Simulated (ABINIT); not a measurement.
# A GW chain in ABINIT: ZrSe2 (P-3m1), part 2 of 3

How does a plane-wave GW calculation on ZrSe2 (P-3m1) run from the first input to the gap?

ABINIT 10.8.3; PBE and many-body steps on it, plane waves. Known limits of the many-body steps: not at the basis limit; mesh may overstate the screening; no spin-orbit coupling; coarse k mesh.

So far. Step 2 (Ground state): The gap is indirect, with the least direct gap 0.83 eV higher.

## (3) Bands along the symmetry lines

Level of this step: DFT, PBE, plane waves, norm-conserving pseudopotentials (ABINIT).

The cheap functional maps the bands first; the places of the edges decide which points the dearer methods must see.

run.abi

```
acell 3*1.0 Angstrom
rprim 
  3.765999999623 0.000000000087 0.000000000000
  -1.882999999887 3.261451670282 0.000000000000
  0.000000000000 0.000000000000 6.150000000000
ntypat 2
znucl 40 34
natom 3
typat 1 2 2
xred 
  -0.000000000000 -0.000000000000 0.000000000000
  0.666666666667 0.333333333333 0.741954167904
  0.333333333333 0.666666666667 0.258045832096
pp_dirpath "pseudos"
pseudos "Zr.upf, Se.upf"
ecut 48
iscf -2
irdden 1
kptopt 0
nkpt 75
kpt 
  0.00000000 0.00000000 0.00000000
  0.06250000 0.00000000 0.00000000
  0.12500000 0.00000000 0.00000000
  0.18750000 0.00000000 0.00000000
  0.25000000 0.00000000 0.00000000
  0.31250000 0.00000000 0.00000000
  0.37500000 0.00000000 0.00000000
  0.43750000 0.00000000 0.00000000
  0.50000000 0.00000000 0.00000000
  0.47916667 0.04166667 0.00000000
  0.45833333 0.08333333 0.00000000
  0.43750000 0.12500000 0.00000000
  0.41666666 0.16666666 0.00000000
  0.39583333 0.20833333 0.00000000
  0.37500000 0.25000000 0.00000000
  0.35416666 0.29166666 0.00000000
  0.33333333 0.33333333 0.00000000
  0.29166666 0.29166666 0.00000000
  0.25000000 0.25000000 0.00000000
  0.20833333 0.20833333 0.00000000
  0.16666666 0.16666666 0.00000000
  0.12500000 0.12500000 0.00000000
  0.08333333 0.08333333 0.00000000
  0.04166667 0.04166667 0.00000000
  0.00000000 0.00000000 0.00000000
  0.00000000 0.00000000 0.06250000
  0.00000000 0.00000000 0.12500000
  0.00000000 0.00000000 0.18750000
  0.00000000 0.00000000 0.25000000
  0.00000000 0.00000000 0.31250000
  0.00000000 0.00000000 0.37500000
  0.00000000 0.00000000 0.43750000
  0.00000000 0.00000000 0.50000000
  0.06250000 0.00000000 0.50000000
  0.12500000 0.00000000 0.50000000
  0.18750000 0.00000000 0.50000000
  0.25000000 0.00000000 0.50000000
  0.31250000 0.00000000 0.50000000
  0.37500000 0.00000000 0.50000000
  0.43750000 0.00000000 0.50000000
  0.50000000 0.00000000 0.50000000
  0.47916667 0.04166667 0.50000000
  0.45833333 0.08333333 0.50000000
  0.43750000 0.12500000 0.50000000
  0.41666666 0.16666666 0.50000000
  0.39583333 0.20833333 0.50000000
  0.37500000 0.25000000 0.50000000
  0.35416666 0.29166666 0.50000000
  0.33333333 0.33333333 0.50000000
  0.29166666 0.29166666 0.50000000
  0.25000000 0.25000000 0.50000000
  0.20833333 0.20833333 0.50000000
  0.16666666 0.16666666 0.50000000
  0.12500000 0.12500000 0.50000000
  0.08333333 0.08333333 0.50000000
  0.04166667 0.04166667 0.50000000
  0.00000000 0.00000000 0.50000000
  0.50000000 0.00000000 0.50000000
  0.50000000 0.00000000 0.43750000
  0.50000000 0.00000000 0.37500000
  0.50000000 0.00000000 0.31250000
  0.50000000 0.00000000 0.25000000
  0.50000000 0.00000000 0.18750000
  0.50000000 0.00000000 0.12500000
  0.50000000 0.00000000 0.06250000
  0.50000000 -0.00000000 0.00000000
  0.33333333 0.33333333 0.50000000
  0.33333333 0.33333333 0.43750000
  0.33333333 0.33333333 0.37500000
  0.33333333 0.33333333 0.31250000
  0.33333333 0.33333333 0.25000000
  0.33333333 0.33333333 0.18750000
  0.33333333 0.33333333 0.12500000
  0.33333333 0.33333333 0.06250000
  0.33333333 0.33333333 0.00000000
istwfk *1
nband 37
nbdbuf 2
tolwfr 1e-08
nstep 40
prtwf 0
prtvol 0
indata_prefix "in"
outdata_prefix "out"
tmpdata_prefix "tmp"
```

On the command line:

```
OMP_NUM_THREADS=1 mpirun -n 8 abinit run.abi > log
```

Numbers of over 12 decimals in the logs are rounded to 6 here.

What it wrote:

```text
.Version 10.8.3 of ABINIT. v10.8.2 released Aug 2026.

 Symmetries : space group P-3 m 1 (#164); Bravais hP (primitive hexag.)
[... echo of the input left out ...]
== DATASET  1 ==================================================================
-   mpi_nproc: 8, omp_nthreads: 1 (-1 if OMP is not activated)

--- !DatasetInfo
iteration_state: {dtset: 1, }
dimensions: {natom: 3, nkpt: 75, mband: 37, nsppol: 1, nspinor: 1, nspden: 1, mpw: 8126, }
cutoff_energies: {ecut:  48.0, pawecutdg:  -1.0, }
electrons: {nelect:   6.00000000E+01, charge:   0.00000000E+00, occopt:   1.00000000E+00, tsmear:   1.00000000E-02, }

 Real(R)+Recip(G) space primitive vectors, cartesian coordinates (Bohr,Bohr^-1):
 R(1)=  7.1167086  0.0000000  0.0000000  G(1)=  0.1405144  0.0811260  0.0000000
 R(2)= -3.5583543  6.1632504  0.0000000  G(2)=  0.0000000  0.1622520  0.0000000
 R(3)=  0.0000000  0.0000000 11.6218157  G(3)=  0.0000000  0.0000000  0.0860451
 Unit cell volume ucvol=  5.0975674E+02 bohr^3
 Angles (23,13,12)=  9.00000000E+01  9.00000000E+01  1.20000000E+02 degrees

 getcut: wavevector=  0.0000  0.0000  0.0000  ngfft=  48  48  75
         ecut(hartree)=     48.000   => boxcut(ratio)=   2.04161

--- Pseudopotential description ------------------------------------------------
- Zr Generated using ONCVPSP code by D. R. Hamann
- 40.00000  12.00000  171031                  znucl, zion, pspdat
12 -101130 2 -1 1622                          pspcod,pspxc,lmax,lloc,mmax
     nproj     2     2     2
  pspatm : epsatm=   18.79874225
         --- l  ekb(1:nproj) -->
             0   10.621766    0.898805
             1    5.849837    0.750341
             2    1.531478    0.503023
 pspatm: atomic psp has been read  and splines computed

- Se Generated using ONCVPSP code by D. R. Hamann
- 34.00000  24.00000  171031                  znucl, zion, pspdat
12 -101130 2 -1 1214                          pspcod,pspxc,lmax,lloc,mmax
     nproj     2     2     2
  pspatm : epsatm=   25.39064422
         --- l  ekb(1:nproj) -->
[...]
pspatm: atomic psp has been read  and splines computed

--------------------------------------------------------------------------------

================================================================================
 prteigrs : about to open file out_EIG
 Non-SCF case, kpt    1 (  0.00000  0.00000  0.00000), residuals and eigenvalues=
  5.43E-09  2.17E-09  7.51E-09  1.82E-09  2.26E-09  2.73E-09  2.17E-09  5.21E-09
  8.84E-09  6.71E-09  4.98E-09  4.60E-09  5.17E-09  2.71E-09  3.51E-09  3.05E-09
  2.28E-09  4.87E-09  6.27E-09  1.12E-09  4.64E-09  6.98E-09  3.52E-09  9.08E-09
[...]
3.34E-09  5.65E-09  4.84E-09  2.52E-09  7.61E-09
 -7.3896E+00 -7.3896E+00 -5.1655E+00 -5.1655E+00 -5.1653E+00 -5.1653E+00
 -5.1653E+00 -5.1653E+00 -1.5900E+00 -1.4970E+00 -1.4970E+00 -1.4970E+00
 -1.4970E+00 -1.4968E+00 -1.4968E+00 -1.4966E+00 -1.4966E+00 -1.4966E+00
[...]
4.5673E-01
[...]
Non-SCF case, kpt   74 (  0.33333  0.33333  0.06250), residuals and eigenvalues=
[...]
5.5515E-01
 Non-SCF case, kpt   75 (  0.33333  0.33333  0.00000), residuals and eigenvalues=
[...]
8.9117E-02  9.6399E-02  9.6399E-02  1.4202E-01  1.4202E-01  1.6396E-01
  2.9505E-01  3.2476E-01  3.2476E-01  3.7694E-01  3.7694E-01  4.6261E-01
  5.5694E-01

--- !ResultsGS
iteration_state: {dtset: 1, }
comment   : Summary of ground state results
lattice_vectors:
- [  7.1167086,   0.0000000,   0.0000000, ]
- [ -3.5583543,   6.1632504,   0.0000000, ]
- [  0.0000000,   0.0000000,  11.6218157, ]
lattice_lengths: [   7.11671,    7.11671,   11.62182, ]
lattice_angles: [ 90.000,  90.000, 120.000, ] # degrees, (23, 13, 12)
lattice_volume:   5.0975674E+02
convergence: {deltae:  0.000E+00, res2:  0.000E+00, residm:  9.999E-09, diffor:  0.000E+00, }
etotal    :  -7.27292537E+02
entropy   :   0.00000000E+00
fermie    :   2.30515940E-01
cartesian_stress_tensor: null
pressure_GPa: null
xred      :
- [  0.0000E+00,   0.0000E+00,   0.0000E+00, Zr]
- [  6.6667E-01,   3.3333E-01,   7.4195E-01, Se]
- [  3.3333E-01,   6.6667E-01,   2.5805E-01, Se]
cartesian_forces: null
force_length_stats: {min: null, max: null, mean: null, }

 Integrated electronic density in atomic spheres:
 ------------------------------------------------
 Atom  Sphere_radius  Integrated_density
[...]
================================================================================

 ----iterations are completed or convergence reached----

 Mean square residual over all n,k,spin=   44.380E-10; max=  99.989E-10
 reduced coordinates (array xred) for    3 atoms
[...]
0.666666666667      0.333333333333      0.741954167904
       0.333333333333      0.666666666667      0.258045832096

 cartesian coordinates (angstrom) at end:
    1      0.000000     0.000000     0.000000
    2      1.883000     1.087151     4.563018
    3     -5.033e-11     2.174301     1.586982
 length scales=  1.889726125908  1.889726125908  1.889726125908 bohr
              =  1.000000000000  1.000000000000  1.000000000000 angstroms
 prteigrs : about to open file out_EIG
 Eigenvalues (hartree) for nkpt=  75  k points:
 kpt#   1, nband= 37, wtk=  1.00000, kpt=  0.0000  0.0000  0.0000 (reduced coord)
[...]
kpt#   2, nband= 37, wtk=  1.00000, kpt=  0.0625  0.0000  0.0000 (reduced coord)
[...]
kpt#   3, nband= 37, wtk=  1.00000, kpt=  0.1250  0.0000  0.0000 (reduced coord)
[...]
kpt#  74, nband= 37, wtk=  1.00000, kpt=  0.3333  0.3333  0.0625 (reduced coord)
[...]
0.32386    0.37824    0.37824    0.46410    0.55515
 kpt#  75, nband= 37, wtk=  1.00000, kpt=  0.3333  0.3333  0.0000 (reduced coord)
[...]
-1.49659   -1.49659   -1.49658   -0.78398   -0.78398   -0.78143   -0.21320   -0.21320
   0.08912    0.09640    0.09640    0.14202    0.14202    0.16396    0.29505    0.32476
   0.32476    0.37694    0.37694    0.46261    0.55694

== END DATASET(S) ==============================================================
================================================================================

 -outvars: echo values of variables after computation  --------
            nband          37
             nkpt          75
          spgroup         164
 [... the other variables as echoed above ...]

 Calculation completed.
```

Wall time 1.9 min (8 MPI ranks of Arm Neoverse N1, shared host); peak memory 0.93 GiB; 15 min of CPU time.

Numbers from this step:

```
gap                        : 0.1937 eV
k of the valence top       : 0, 0, 0
k of the conduction bottom : 0.5, 0, 0.5
least direct gap           : 1.023 eV
```

The gap is 0.194 eV, as in the run before at this level.

Electronic bands along the path, in eV, zero at the top of the highest filled band:

```
    point  band 27  band 28  band 29  band 30  band 31  band 32  band 33  band 34
        Γ    -2.66    -0.03    -0.03     0.00     1.02     1.02     1.38     4.13
  halfway    -2.78    -2.45    -1.12    -0.77     0.75     2.07     2.19     4.24
        M    -2.80    -2.49    -2.30    -1.39     0.41     2.54     2.93     4.72
  halfway    -2.63    -2.51    -2.49    -1.89     1.29     2.51     2.69     4.13
        K    -3.65    -2.41    -2.41    -1.81     1.76     2.56     2.56     3.98
  halfway    -3.14    -2.39    -1.89    -0.84     1.17     1.92     2.55     3.61
        Γ    -2.66    -0.03    -0.03     0.00     1.02     1.02     1.38     4.13
  halfway    -2.63    -1.11    -0.14    -0.14     1.01     1.01     1.72     4.35
        A    -2.60    -2.28    -0.24    -0.24     0.99     0.99     1.83     4.59
  halfway    -2.49    -2.31    -1.15    -1.07     0.73     2.16     2.61     3.66
        L    -2.70    -2.65    -1.01    -1.00     0.19     2.54     2.91     4.31
  halfway    -2.69    -2.64    -1.98    -1.42     0.93     2.46     2.59     4.13
        H    -3.38    -2.54    -2.10    -2.10     1.81     2.08     2.08     4.89
  halfway    -2.55    -2.02    -1.90    -1.13     1.40     1.56     2.85     3.84
        A    -2.60    -2.28    -0.24    -0.24     0.99     0.99     1.83     4.59
jump to L    -2.70    -2.65    -1.01    -1.00     0.19     2.54     2.91     4.31
  halfway    -2.64    -2.61    -1.63    -1.19     0.35     2.54     2.92     4.62
        M    -2.80    -2.49    -2.30    -1.39     0.41     2.54     2.93     4.72
jump to H    -3.38    -2.54    -2.10    -2.10     1.81     2.08     2.08     4.89
  halfway    -3.67    -2.25    -2.25    -2.13     1.78     2.29     2.29     4.42
        K    -3.65    -2.41    -2.41    -1.81     1.76     2.56     2.56     3.98
```

## (4) Empty states on the mesh, 3×3×2 mesh, 249 bands

The sums over transitions need many empty states on a uniform mesh; this step solves for them.

run.abi

```
acell 3*1.0 Angstrom
rprim 
  3.765999999623 0.000000000087 0.000000000000
  -1.882999999887 3.261451670282 0.000000000000
  0.000000000000 0.000000000000 6.150000000000
ntypat 2
znucl 40 34
natom 3
typat 1 2 2
xred 
  -0.000000000000 -0.000000000000 0.000000000000
  0.666666666667 0.333333333333 0.741954167904
  0.333333333333 0.666666666667 0.258045832096
pp_dirpath "pseudos"
pseudos "Zr.upf, Se.upf"
ecut 48
ngkpt 3 3 2
nshiftk 1
shiftk 0 0 0
kptopt 1
chksymbreak 0
iscf -2
irdden 1
istwfk *1
nband 249
nbdbuf 22
tolwfr 1e-09
nstep 60
prtvol 0
indata_prefix "in"
outdata_prefix "out"
tmpdata_prefix "tmp"
```

What it wrote:

```text
.Version 10.8.3 of ABINIT. v10.8.2 released Aug 2026.

 Symmetries : space group P-3 m 1 (#164); Bravais hP (primitive hexag.)
[... echo of the input left out ...]
== DATASET  1 ==================================================================
-   mpi_nproc: 8, omp_nthreads: 1 (-1 if OMP is not activated)
-    --> not optimal distribution: autoparal keyword recommended in input file <--

--- !DatasetInfo
iteration_state: {dtset: 1, }
dimensions: {natom: 3, nkpt: 6, mband: 249, nsppol: 1, nspinor: 1, nspden: 1, mpw: 8104, }
cutoff_energies: {ecut:  48.0, pawecutdg:  -1.0, }
electrons: {nelect:   6.00000000E+01, charge:   0.00000000E+00, occopt:   1.00000000E+00, tsmear:   1.00000000E-02, }

 Real(R)+Recip(G) space primitive vectors, cartesian coordinates (Bohr,Bohr^-1):
 R(1)=  7.1167086  0.0000000  0.0000000  G(1)=  0.1405144  0.0811260  0.0000000
 R(2)= -3.5583543  6.1632504  0.0000000  G(2)=  0.0000000  0.1622520  0.0000000
 R(3)=  0.0000000  0.0000000 11.6218157  G(3)=  0.0000000  0.0000000  0.0860451
 Unit cell volume ucvol=  5.0975674E+02 bohr^3
 Angles (23,13,12)=  9.00000000E+01  9.00000000E+01  1.20000000E+02 degrees

 getcut: wavevector=  0.0000  0.0000  0.0000  ngfft=  48  48  75
         ecut(hartree)=     48.000   => boxcut(ratio)=   2.04161

--- Pseudopotential description ------------------------------------------------
- Zr Generated using ONCVPSP code by D. R. Hamann
- 40.00000  12.00000  171031                  znucl, zion, pspdat
12 -101130 2 -1 1622                          pspcod,pspxc,lmax,lloc,mmax
     nproj     2     2     2
  pspatm : epsatm=   18.79874225
         --- l  ekb(1:nproj) -->
             0   10.621766    0.898805
             1    5.849837    0.750341
             2    1.531478    0.503023
 pspatm: atomic psp has been read  and splines computed

- Se Generated using ONCVPSP code by D. R. Hamann
- 34.00000  24.00000  171031                  znucl, zion, pspdat
12 -101130 2 -1 1214                          pspcod,pspxc,lmax,lloc,mmax
     nproj     2     2     2
  pspatm : epsatm=   25.39064422
         --- l  ekb(1:nproj) -->
[...]
pspatm: atomic psp has been read  and splines computed

--------------------------------------------------------------------------------

================================================================================
 prteigrs : about to open file out_EIG
 Non-SCF case, kpt    1 (  0.00000  0.00000  0.00000), residuals and eigenvalues=
  1.99E-10  2.19E-10  1.01E-10  1.41E-10  9.11E-11  8.71E-11  1.59E-10  8.80E-11
  2.01E-10  2.52E-10  3.52E-10  2.90E-10  2.11E-10  2.23E-10  1.97E-10  2.54E-10
  2.21E-10  4.06E-10  3.87E-10  1.14E-10  1.47E-10  1.29E-10  7.53E-11  1.05E-10
[...]
1.46E-04
 -7.3896E+00 -7.3896E+00 -5.1655E+00 -5.1655E+00 -5.1653E+00 -5.1653E+00
 -5.1653E+00 -5.1653E+00 -1.5900E+00 -1.4970E+00 -1.4970E+00 -1.4970E+00
 -1.4970E+00 -1.4968E+00 -1.4968E+00 -1.4966E+00 -1.4966E+00 -1.4966E+00
[...]
3.9753E+00  3.9789E+00  3.9945E+00  4.0066E+00  4.0066E+00  4.0484E+00
  4.0485E+00  4.0557E+00  4.0586E+00  4.0588E+00  4.0688E+00  4.0762E+00
[...]
prteigrs : prtvol=0 or 1, do not print more k-points.

--- !ResultsGS
iteration_state: {dtset: 1, }
comment   : Summary of ground state results
lattice_vectors:
- [  7.1167086,   0.0000000,   0.0000000, ]
- [ -3.5583543,   6.1632504,   0.0000000, ]
- [  0.0000000,   0.0000000,  11.6218157, ]
lattice_lengths: [   7.11671,    7.11671,   11.62182, ]
lattice_angles: [ 90.000,  90.000, 120.000, ] # degrees, (23, 13, 12)
lattice_volume:   5.0975674E+02
convergence: {deltae:  0.000E+00, res2:  0.000E+00, residm:  9.904E-10, diffor:  0.000E+00, }
etotal    :  -7.27292537E+02
entropy   :   0.00000000E+00
fermie    :   2.30515940E-01
cartesian_stress_tensor: null
pressure_GPa: null
xred      :
- [  0.0000E+00,   0.0000E+00,   0.0000E+00, Zr]
- [  6.6667E-01,   3.3333E-01,   7.4195E-01, Se]
- [  3.3333E-01,   6.6667E-01,   2.5805E-01, Se]
cartesian_forces: null
force_length_stats: {min: null, max: null, mean: null, }

 Integrated electronic density in atomic spheres:
 ------------------------------------------------
 Atom  Sphere_radius  Integrated_density
[...]
================================================================================

 ----iterations are completed or convergence reached----

 Mean square residual over all n,k,spin=   30.088E-11; max=  99.036E-11
 reduced coordinates (array xred) for    3 atoms
[...]
0.666666666667      0.333333333333      0.741954167904
       0.333333333333      0.666666666667      0.258045832096

 cartesian coordinates (angstrom) at end:
    1      0.000000     0.000000     0.000000
    2      1.883000     1.087151     4.563018
    3     -5.033e-11     2.174301     1.586982
 length scales=  1.889726125908  1.889726125908  1.889726125908 bohr
              =  1.000000000000  1.000000000000  1.000000000000 angstroms
 prteigrs : about to open file out_EIG
 Eigenvalues (hartree) for nkpt=   6  k points:
 kpt#   1, nband=249, wtk=  0.05556, kpt=  0.0000  0.0000  0.0000 (reduced coord)
[...]
3.97302    3.97529    3.97529    3.97886    3.99447    4.00656    4.00656    4.04844
   4.04846    4.05569    4.05860    4.05878    4.06876    4.07624    4.08446    4.08491
   4.08672
 prteigrs : prtvol=0 or 1, do not print more k-points.

== END DATASET(S) ==============================================================
================================================================================

 -outvars: echo values of variables after computation  --------
            nband         249
             nkpt           6
          spgroup         164
 [... the other variables as echoed above ...]

 Calculation completed.
```

It took 3.8 min on 8 MPI ranks; peak memory 0.92 GiB.

Numbers from this step:

```yaml
gap: 0.4748 eV
k_of_the_valence_top: 0, 0, 0
k_of_the_conduction_bottom: 0.3333, 0, 0.5
least_direct_gap: 1.023 eV
k_points_computed: 6
lowest_point_of_the_top_converged_band_above_the_valence_top: 98.1972 eV
```

On this mesh the gap is 0.475 eV. The earlier step found 0.194 eV, so this mesh misses an edge.

(Continued in part 3 of 3.)

[Paths, hosts, dates, memory and timing lines, banners, echoed tables and standing remarks are left out of the program output.]

[Logs are printed without paths, hosts, clocks, repeated set-up lines and the standing remarks that a program may print on its own settings, such as how far it seeks lower states.]

[Runs of the session that timed out or met a known fault of the program may be left out.]

[Hosts, paths, dates, database ids (printed as entryN), source tags and the programs' standing remarks are cut or masked in the printed files.]

[G0W0 gaps are taken among the corrected bands and points alone; a level outside them can change the order at an edge.]

[Where the unnamed code stands beside ABINIT at settings called matched, ABINIT's density can come from a denser mesh and the files from another edition; pairs whose starting gaps differed by over 0.03 eV were left out, so agreement reads better than it is.]
